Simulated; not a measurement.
# V_B-H1 (0) in a 64-atom cell of BP (F-43m), part 2 of 2

One charge state (0) of a complex in BP (F-43m), run in a cell of 64 host atoms with 1 B taken out and 1 H put in.

Plane-wave PAW DFT, r2SCAN; relaxation and single points of a defect supercell.

So far. Step 2 (Relaxation, r2SCAN): Neighbours of the added atoms: H64: P8 1.46, P53 1.95, P46 2.60 Å.

## Step 3: Single point on the relaxed structure

Level of this step: plane-wave PAW DFT, r2SCAN; single point of a neutral defect supercell on the structure relaxed with r2SCAN.

Defect states can disperse in a cell of this size, so the energy is taken again at a 2×2×2 shifted mesh, on the relaxed structure. This run also reports how far each state near the gap is spread.

The sampling is now a 2×2×2 shifted mesh.

The input, q0.point/input.yaml:

```yaml
crystal:
  checkpoint: "../q0.relax_smeared.run"
  host: checkpoint
basis:
  ecutwfc: 500
  xc_grid: 2
hamiltonian:
  xc: r2scan
kpoints:
  mp_grid: { grid: [2, 2, 2], shift: [0.5, 0.5, 0.5] }
scf:
  occupations: { method: fermi_dirac, width: 0.01 }
  max_iter: 100
output:
  forces: true
  eigenvalues: true
  charged_corrections:
    epsilon: 9.31
    static_epsilon: 9.42
    defect_position: [0.5, 0.5, 0.5]
  eigenstates: { localisation: true }
  populations: true
  band_densities: [{ bands: [v1, v1] }, { bands: [c1, c1] }]
  write_density: true
  write_potential: true
  volumetric_format: npy
  elf: true
checkpoint:
  read: "../q0.relax_smeared.run"
  write: "../q0.point.run"
  compress: false
  write_wavefunctions: false
  write_every: 100000
```

Run with:

```console
$ dft run input.yaml --threads 4 --pin off --max-ram 9420MiB --backend cpu --events-out ev --progress --plain --runs-dir out
```

Numbers of over 12 decimals in the logs are rounded to 6 here.

Log:

```text
[...]
crystal.checkpoint: the structure is that of <dir>, a `relax` run, at its step 22: its result, under r2scan at a charge of 0 e; 64 atoms read, 0 with a starting moment; crystal.structure_sha256 for this input is
[...]
Crystal: 64 atoms, lattice volume = 746.904 Å³
Basis set: ecut = 500 eV, 18949 PW (Γ), exchange–correlation on 144×144×144 points (8 copies of the dense FFT grid, shifted against one another)
Bands: 191, of which v1, the nominal top of the filled ones, is band 127 counted from 1 (126 counted from 0)
Symmetry: 1 space group operations
[...]
k-points: 4 of 8 (time reversal used)
[...]
Stability of the state it starts from, as read at its close in the unpolarized treatment: not read negative (Ritz values of 1 − χ₀K, real part plus size of imaginary part, from 1.0 to 1.4, by its mixing steps under no symmetry)
[...]
SCF iter   8: F=-29189.330546 eV  HF=-29189.330547 eV  |F-HF|=2.93e-8  |Δ(HF+E_count)|=   1.68e-8  Δρ=1.23e-6  dr2=3.66e-8  dr2_τ=8.52e-10  ethr=3.94e-11  ⟨swp⟩=14.8  Hψ=5474  notcnv=0
SCF 1 converged in 8 iterations: F = -29189.330546 eV  dr2 = 3.66e-8
[...]
SCF converged after 8 iterations
Free energy (F): -29189.330546 eV
[...]
Internal energy: -29189.330210 eV  (E = F + TS)
E sigma→0 (E₀):  -29189.330378 eV
Entropy (-TS):   -0.000336 eV (-0.005 meV/atom)
Fermi energy:    9.390802 eV
[...]
--- Forces (eV/Å), atoms counted from 1 ---
  atom   1  B     -0.02544444     0.12852686     0.02622250
  atom   2  B     -0.02261122     0.09890205    -0.01612470
  [... 5 atoms left out ...]
  atom   8  P      0.06888295    -0.09433074    -0.06826772
  [... 3 atoms left out ...]
  atom  12  B      0.01439484     0.22331569    -0.01382740
  [... 15 atoms left out ...]
  atom  28  B     -0.08067723     0.28567064    -0.05166390
  [... 2 atoms left out ...]
  atom  31  P      0.26025013    -0.43486654     0.02053831
  [... 12 atoms left out ...]
  atom  44  B      0.05376355     0.28477571     0.08229421
  [... 1 atom left out ...]
  atom  46  P     -0.02244441    -0.43406476    -0.26087589
  [... 6 atoms left out ...]
  atom  53  P      0.37150614    -0.01825859    -0.37576263
  [... 3 atoms left out ...]
  atom  57  B      0.03504109     0.16176048    -0.06478242
  atom  58  B      0.06516189     0.16121979    -0.03588878
  [... 5 atoms left out ...]
  atom  64  H     -0.26949379     0.19438034     0.26755370
  max |Σ_I F_I| component: 1.62e-3 eV/Å
--- Band table (eV) ---
[...]
[... further k-points left out ...]
--- Löwdin populations: 64 sites ---
  site symbol       q [e]
     0      B      3.6854
     1      B      3.6865
  [... 5 atoms left out ...]
     7      P      4.3453
  [... 3 atoms left out ...]
    11      B      3.6880
  [... 15 atoms left out ...]
    27      B      3.6659
  [... 2 atoms left out ...]
    30      P      4.4786
  [... 12 atoms left out ...]
    43      B      3.6660
  [... 1 atom left out ...]
    45      P      4.4784
  [... 6 atoms left out ...]
    52      P      4.5683
  [... 3 atoms left out ...]
    56      B      3.6853
    57      B      3.6853
  [... 5 atoms left out ...]
    63      H      0.9886
  spilling = 0.008524 (of n_electrons = 254.000000)
--- Band densities, each state counted as filled ---
  window                                       electrons  max residual (eV)  cut levels
  bands: [v1, v1]                               2.000000             3.2e-9           0
  bands: [c1, c1]                               2.000000             2.2e-4           0
```

It took 65 s on 4 threads of Arm Neoverse V2, shared host; peak memory 3.5 GiB.

Reading the cycles: dr2 is the Hartree energy of the density residual (eV), the measure of convergence; HF is the Harris–Foulkes estimate of the energy, which meets the free energy F at convergence.

Under r2SCAN at a 2×2×2 shifted mesh the largest force component on this structure is 0.43 eV/Å, so it isn't at rest in these settings.

From eigenstates.tsv, first k-point; energies on the run's zero. The participation number counts the atoms that a state is spread over, of 64; bands count from 0.

```tsv
spin	band	energy (eV)	occupation	participation	largest share on	share
both	121	7.709	2.00	44.2	B1	0.06
both	122	7.917	2.00	54.9	B50	0.03
both	123	7.963	2.00	22.6	P31	0.09
both	124	8.377	2.00	51.6	P53	0.04
both	125	8.419	2.00	52.1	P46	0.03
both	126	9.338	1.99	15.2	P53	0.20
both	127	9.689	0.00	10.9	P46	0.20
both	128	11.065	0.00	60.9	B4	0.02
both	129	11.066	0.00	60.6	B2	0.02
both	130	11.128	0.00	59.9	P8	0.03
both	131	11.546	0.00	62.9	P32	0.02
```

Under r2SCAN at the first k-point of a 2×2×2 shifted mesh, the highest filled state is spread over 15 of 64 atoms, and the lowest empty one, 0.35 eV above it, is spread over 11 of 64 atoms.

Löwdin populations of the atoms near the centre, and their excess over far atoms of the same element, which can also hold differences between inequivalent host sites (the log counts sites from 0):

```tsv
atom	distance from the centre (Å)	electrons	excess
H64	0.81	0.989	-
P53	1.98	4.568	0.331
P46	2.05	4.478	0.241
P31	2.05	4.479	0.241
P8	2.08	4.345	0.108
B44	3.15	3.666	-0.023
B28	3.16	3.666	-0.023
B12	3.20	3.688	-0.001
```

Smooth density of the highest filled band in the ac plane at fractional y = 0.500, through the centre, with atoms of B and H within 0.45 Å of it.

Ten steps, logarithmic in the rise over the least value, from '0' (0.00 × 1e-2 Å⁻³) to '9' (3.99 × 1e-2 Å⁻³), each cell a mean:
```
6654210001343111000002577
6654332112333111111212467
5445554212222112223443245
3345665422110012234665312
1245676432000001234776410
0134565652001111354565310
0123346753333333466433210
0012345555665565455432210
1112333467876677533333221
2211112478876677641122222
3210002578875567652111112
2110002467753467753100001
3100002467763688864100133
3211111357777899974112234
2112222246777899863222222
1112245434556788744432111
0112246642224565457532100
0124555653112322477554321
0135675443210003565676531
1135675233210013554677642
3213554222210012333566533
6531232112211111112455445
7652000001112220001233357
6653100000121221000012466
```
Columns run along a (9.1 Å), rows up along c (9.1 Å). Atoms in or near the plane, at fractional coordinates: B at (0.00, 0.00), B at (0.25, 0.25), B at (0.00, 0.50), B at (0.25, 0.75), B at (0.50, 0.00), B at (0.75, 0.25), B at (0.75, 0.75), H at (0.48, 0.42).

Smooth density of the lowest empty band in the ac plane at fractional y = 0.500, through the centre, with atoms of B and H within 0.45 Å of it.

Ten steps, logarithmic in the rise over the least value, from '_' (0.00 × 1e-2 Å⁻³) to '@' (3.92 × 1e-2 Å⁻³), each cell a mean:
```
####++--......____________....________..::::--++**
##**==--==--::....::..______..::......--====::--++
====--++****==::----::..____..----::::==****++::--
..::++######++::====::..____..--==--::++####**==::
__::++##%%%%++==++==::______..::====--**####**==::
..::==++####++**++--......::....--++==++**++==--..
__..::------**##++--====--==++==::==++----::::..__
____......--++==++######++**####**----==--::..____
__....::::::::==##@@@@%%**##@@@@%%**::::--::::..__
....::::::....++%%@@@@%%**##@@@@@@##==....::....__
........____--**%%@@@@##==++%%@@%%##==..________..
____________--++##%%##**::==######**==..__________
....________::==******====**######++--..________..
..........__::--==++====**%%%%%%##++::__..........
__..::::....::--====::--**%%%%%%**==::::::::::....
__..::::::..--====--..::++**##**++==++==------::__
__..::----::==++++--..__--========**##++==----::__
__..::--====--++==--..____....::++##**++++++--::..
......::====--==--::__________::==++==####**==::..
::::::::--------::::..______..::::..==**##**==::::
--------::..::::::::::..____::::....--++++++==----
++====--::____....::::..__..::::..__..------==++++
**++++==::________..::..__..::....____....--++**##
++**++==::__________....__......________..--++****
```
Columns run along a (9.1 Å), rows up along c (9.1 Å). Atoms in or near the plane, at fractional coordinates: B at (0.00, 0.00), B at (0.25, 0.25), B at (0.00, 0.50), B at (0.25, 0.75), B at (0.50, 0.00), B at (0.75, 0.25), B at (0.75, 0.75), H at (0.48, 0.42).

ELF in the ac plane at fractional y = 0.500, through the centre, with atoms of B and H within 0.45 Å of it. It is the smooth field of the valence electrons, not physical close to the nuclei.

Ten even steps from '0' (0.02) to '9' (0.95), each cell a mean:
```
1464100014641266310003662
5775311135775676421124676
5666554455665566554455665
2346776776432235676677532
0136752575200014663367410
0025620254200013540046310
0025641365310014651156410
1236775677531246775677521
3556664577753467765566554
6775422356753466532234676
3675200124321133310013674
0364100000010011100002551
1464200002466323310003662
5775311125899656531124676
5666543445799557653455665
2346776665465346776677532
0136753574211024664477410
0025620264100013540046310
0025630365200013651156410
1136765676321125775577521
3456665666554455665566554
6765432345776676432234676
3675200025763476310013674
0364100014630155200002551
```
Columns run along a (9.1 Å), rows up along c (9.1 Å). Atoms in or near the plane, at fractional coordinates: B at (0.00, 0.00), B at (0.25, 0.25), B at (0.00, 0.50), B at (0.25, 0.75), B at (0.50, 0.00), B at (0.75, 0.25), B at (0.75, 0.75), H at (0.48, 0.42).

From the caveats of place-levels on the r2SCAN run of this state at a 2×2×2 shifted mesh, each cut to its opening words:

- charge 0: its sublattices stand up to 0.0032 Å off the host's, which by the two runs' forces adds about +0.01 eV to its energy against the host's, and moves the band [...]
- charge 0: its displacements don't fall off away from the defect: farther atoms stand 0.012 Å off the host's places

## Step 4: Summary of results

```json
{
  "charge": "0",
  "total moment": "none, the run has no spin polarisation",
  "energy over the lowest state of this charge, uncorrected": "0.09 eV",
  "energy gained in the first finished relaxation of this state as set up": "2.09 eV, from the start as set up",
  "largest displacement from the places given at the start": "0.47 Å",
  "atoms nearest to the centre": "H 0.81, P 1.98, P 2.05, P 2.05, P 2.08, B 3.15, B 3.16, B 3.20, B 3.21, B 3.21 Å",
  "highest filled state at the first k-point": "spread over 15 of 64 atoms",
  "lowest empty state at the first k-point": "0.35 eV above it, spread over 11 of 64 atoms"
}
```

What this shows: At charge 0 the cell relaxes by 2.09 eV from its start (a figure that depends in part on that start) in its first finished relaxation; after the last one (r2SCAN) atoms stand up to 0.47 Å from the places given at the start; at the first k-point the highest filled state is spread over 15 of 64 atoms and the lowest empty one lies 0.35 eV above it. place-levels (r2SCAN) holds charge 0 at 2 μB (lowest) and 0 μB (0.09 eV over the lowest). Another run of this charge, with another spin or start, lies 0.09 eV lower under r2SCAN at a 2×2×2 shifted mesh, a margin that sampling or further relaxation can turn. The energy fell by 2.085 eV from the randomly displaced start; against the sites as typed, H64 ends farthest off, by 0.47 Å, once the mean shift is taken out. Limits: r2SCAN makes the gap too small and tends to spread out bound carriers; force components of up to 0.43 eV/Å remain in a run at the final settings.

[Logs are printed without paths, hosts, clocks, repeated set-up lines and the standing remarks that a program may print on its own settings, such as how far it seeks lower states.]

[Hosts, paths, dates, database ids (printed as entryN), source tags and the programs' standing remarks are cut or masked in the printed files.]

[A defect's name tells the site on which it was built; relaxed atoms can leave that site.]

[For some hosts the program warned that the k-mesh of the response run may be too coarse for force constants and the static dielectric constant; such warnings are not shown here.]
